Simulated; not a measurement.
**Cs2S (Pnma): the host for defect calculations**

Aim: the runs on the perfect crystal Cs2S (Pnma) that a defect calculation needs first.

Method: plane-wave PAW DFT, LDA; single point of the host's primitive cell on a dense mesh, in the first sound run; inputs show where later runs differ.

Most raw output is cut from this account.

## (1) The structure

Symmetry: Pnma, No. 62, orthorhombic system. The conventional cell has a = 8.243 Å, b = 5.186 Å, c = 10.108 Å, α = 90.00°, β = 90.00°, γ = 90.00°. Nearest to Cs lie 5 S at 3.39 to 3.86 Å and 2 Cs at 3.87 Å. Nearest to Cs lie 4 S at 3.28 to 3.36 Å. Nearest to S lie 9 Cs at 3.28 to 3.86 Å. Farther neighbours and most contacts between anions are not listed.

## (2) Primitive cell on a dense mesh

A dense mesh gives the host's converged energy, against which the supercell's sampling is tested.

dense/input.yaml

```yaml
crystal:
  lattice:
    - [8.2428210144, 0.0, 0.0]
    - [0.0, 5.1862888707, 0.0]
    - [0.0, 0.0, 10.1080324961]
  atoms:
    - { symbol: Cs, position: [0.4705477449, 0.75, 0.3248253579] }
    - { symbol: Cs, position: [0.5294522551, 0.25, 0.6751746421] }
    - { symbol: Cs, position: [0.9705477449, 0.75, 0.1751746421] }
    - { symbol: Cs, position: [0.0294522551, 0.25, 0.8248253579] }
    - { symbol: Cs, position: [0.3536154441, 0.75, 0.9276789096] }
    - { symbol: Cs, position: [0.6463845559, 0.25, 0.0723210904] }
    - { symbol: Cs, position: [0.8536154441, 0.75, 0.5723210904] }
    - { symbol: Cs, position: [0.1463845559, 0.25, 0.4276789096] }
    - { symbol: S, position: [0.2578892914, 0.75, 0.6123920437] }
    - { symbol: S, position: [0.7421107086, 0.25, 0.3876079563] }
    - { symbol: S, position: [0.7578892914, 0.75, 0.8876079563] }
    - { symbol: S, position: [0.2421107086, 0.25, 0.1123920437] }
basis:
  ecutwfc: 420
  xc_grid: 2
hamiltonian:
  xc: lda
kpoints:
  mp_grid: { grid: [4, 6, 3] }
scf:
  occupations: { method: fermi_dirac, width: 0.01 }
  max_iter: 80
```

The run is started by

```bash
dft run input.yaml --threads 4 --pin off --max-ram 15073MiB --backend cpu --events-out ev --progress --plain --runs-dir out
```

It took 5.8 s on 4 threads of Arm Neoverse V2, shared host; peak memory 1.2 GiB; 23 s of CPU time.

## (3) Self-consistent run

This step: plane-wave PAW DFT, LDA; single point of the defect-free supercell, a test of its k-points.

System of this step: Cs2S (Pnma). The cell holds 144 atoms: 96 Cs and 48 S. Its edges and angles: a = 16.486 Å, b = 15.559 Å, c = 20.216 Å, α = 90.0°, β = 90.0°, γ = 90.0°.

pristine.sampling/input.yaml

```yaml
crystal:
  lattice:
    - [16.4856420288, 0.0, 0.0]
    - [0.0, 15.5588666121, 0.0]
    - [0.0, 0.0, 20.2160649922]
  atoms:
    - { symbol: Cs, position: [0.2352738724, 0.25, 0.162412679] }
    - { symbol: Cs, position: [0.2647261276, 0.0833333333, 0.337587321] }
    - { symbol: Cs, position: [0.4852738724, 0.25, 0.087587321] }
    - { symbol: Cs, position: [0.0147261276, 0.0833333333, 0.412412679] }
    - { symbol: Cs, position: [0.176807722, 0.25, 0.4638394548] }
    - { symbol: Cs, position: [0.323192278, 0.0833333333, 0.0361605452] }
    - { symbol: Cs, position: [0.426807722, 0.25, 0.2861605452] }
    - { symbol: Cs, position: [0.073192278, 0.0833333333, 0.2138394548] }
    - { symbol: S, position: [0.1289446457, 0.25, 0.3061960218] }
    - { symbol: S, position: [0.3710553543, 0.0833333333, 0.1938039782] }
    - { symbol: S, position: [0.3789446457, 0.25, 0.4438039782] }
    - { symbol: S, position: [0.1210553543, 0.0833333333, 0.0561960218] }
    - { symbol: Cs, position: [0.2352738724, 0.25, 0.662412679] }
    - { symbol: Cs, position: [0.2647261276, 0.0833333333, 0.837587321] }
    - { symbol: Cs, position: [0.4852738724, 0.25, 0.587587321] }
    - { symbol: Cs, position: [0.0147261276, 0.0833333333, 0.912412679] }
    - { symbol: Cs, position: [0.176807722, 0.25, 0.9638394548] }
    - { symbol: Cs, position: [0.323192278, 0.0833333333, 0.5361605452] }
    - { symbol: Cs, position: [0.426807722, 0.25, 0.7861605452] }
    - { symbol: Cs, position: [0.073192278, 0.0833333333, 0.7138394548] }
    - { symbol: S, position: [0.1289446457, 0.25, 0.8061960218] }
    - { symbol: S, position: [0.3710553543, 0.0833333333, 0.6938039782] }
    - { symbol: S, position: [0.3789446457, 0.25, 0.9438039782] }
    - { symbol: S, position: [0.1210553543, 0.0833333333, 0.5561960218] }
    - { symbol: Cs, position: [0.2352738724, 0.5833333333, 0.162412679] }
    - { symbol: Cs, position: [0.2647261276, 0.4166666667, 0.337587321] }
    - { symbol: Cs, position: [0.4852738724, 0.5833333333, 0.087587321] }
    - { symbol: Cs, position: [0.0147261276, 0.4166666667, 0.412412679] }
    - { symbol: Cs, position: [0.176807722, 0.5833333333, 0.4638394548] }
    - { symbol: Cs, position: [0.323192278, 0.4166666667, 0.0361605452] }
[... 108 atom lines left out ...]
    - { symbol: Cs, position: [0.926807722, 0.9166666667, 0.7861605452] }
    - { symbol: Cs, position: [0.573192278, 0.75, 0.7138394548] }
    - { symbol: S, position: [0.6289446457, 0.9166666667, 0.8061960218] }
    - { symbol: S, position: [0.8710553543, 0.75, 0.6938039782] }
    - { symbol: S, position: [0.8789446457, 0.9166666667, 0.9438039782] }
    - { symbol: S, position: [0.6210553543, 0.75, 0.5561960218] }
basis:
  ecutwfc: 420
  xc_grid: 2
hamiltonian:
  xc: lda
kpoints:
  mp_grid: { grid: [1, 1, 1] }
scf:
  occupations: { method: fermi_dirac, width: 0.01 }
  max_iter: 80
```

Run time: 91 s. Hardware: 4 threads; peak memory 7.1 GiB; 5.9 min of CPU time.

This step gave:

* energy over dense mesh: 8.41e-4 eV/atom

## (4) Defect free supercell relaxed from its symmetric sites

This cell, the one that will hold the defects, is built from the relaxed host. Its coarser k-points can move the atoms a little, so it is relaxed from the symmetric sites, as the reference for the test of stability.

This step: plane-wave PAW DFT, LDA; relaxation of the defect-free supercell from its symmetric sites.

pristine.symmetric/input.yaml, as its differences from pristine.sampling/input.yaml of step 3:

```diff
@@ -53 +53,12 @@
   max_iter: 80
+output:
+  forces: true
+relax:
+  f_tol: 0.01
+  max_steps: 60
+  escape_saddle: false
+checkpoint:
+  write: "../pristine.symmetric.run"
+  compress: false
+  write_wavefunctions: false
+  write_every: 100000
```

Run time: 2.4 min. Hardware: 4 threads; peak memory 7.1 GiB.

No atom moved by 0.005 Å in the relaxation.

## (5) Defect free supercell relaxed from displaced atoms

This step: plane-wave PAW DFT, LDA; relaxation of the defect-free supercell from random displacements, a test of the host's stability.

pristine.rattled/input.yaml, as its differences from pristine.symmetric/input.yaml of step 4:

```diff
@@ -57,6 +57,6 @@
   f_tol: 0.01
-  max_steps: 60
-  escape_saddle: false
+  max_steps: 120
+  random_displacement: { amplitude: 0.08, seed: 57 }
 checkpoint:
-  write: "../pristine.symmetric.run"
+  write: "../pristine.rattled.run"
   compress: false
```

Elapsed: 4.8 min, on 4 threads; peak memory 7.2 GiB.

Step by step:

| step | energy less that of the first step (eV) | largest force component (eV/Å) |
| --- | --- | --- |
| 1 | 0.0000 | 0.3420 |
| 2 | -0.8600 | 0.1093 |
| 3 | -0.9950 | 0.0088 |
| 4 | -0.9950 | 0.0088 |

The atoms that moved most (Å, from the sites as typed, ahead of the random displacement, the mean shift of all atoms taken out):

| atom | dx | dy | dz | length |
| --- | --- | --- | --- | --- |
| Cs92 | -0.015 | -0.003 | 0.004 | 0.015 |
| Cs68 | -0.015 | -0.003 | -0.001 | 0.015 |
| Cs136 | -0.002 | 0.014 | 0.001 | 0.015 |
| Cs76 | -0.007 | -0.005 | 0.011 | 0.014 |
| Cs51 | 0.004 | 0.012 | -0.006 | 0.014 |
| S22 | -0.011 | 0.000 | 0.008 | 0.014 |
| Cs43 | 0.013 | 0.004 | -0.001 | 0.014 |
| Cs13 | 0.003 | 0.005 | 0.012 | 0.013 |

The relaxation ends 6.9 meV an atom lower than the displaced start, with a largest force component of 0.0088 eV/Å.

## (6) Results

| Item | Value |
| --- | --- |
| supercell relaxed in its symmetry less the displaced and relaxed one | -0.001 eV |
| energy an atom at the zone centre alone less that on the dense mesh | 0.001 eV |

Step 5: The energy fell by 0.995 eV from the randomly displaced start; against the sites as typed, Cs92 ends farthest off, by 0.02 Å, once the mean shift is taken out. The displaced cell ends within 0.01 eV of the symmetric one relaxed in its symmetry, so no lower structure shows in this supercell. All at zero temperature.

[Logs are printed without paths, hosts, clocks, repeated set-up lines and the standing remarks that a program may print on its own settings, such as how far it seeks lower states.]

[Hosts, paths, dates, database ids (printed as entryN), source tags and the programs' standing remarks are cut or masked in the printed files.]

[Runs of the host that timed out are not shown.]

[For some hosts the program warned that the k-mesh of the response run may be too coarse for force constants and the static dielectric constant; such warnings are not always shown.]

[The program warned that the k-mesh of a response run behind this text may be too coarse: force constants, and the static dielectric constant and all else formed from them, are not shown converged.]
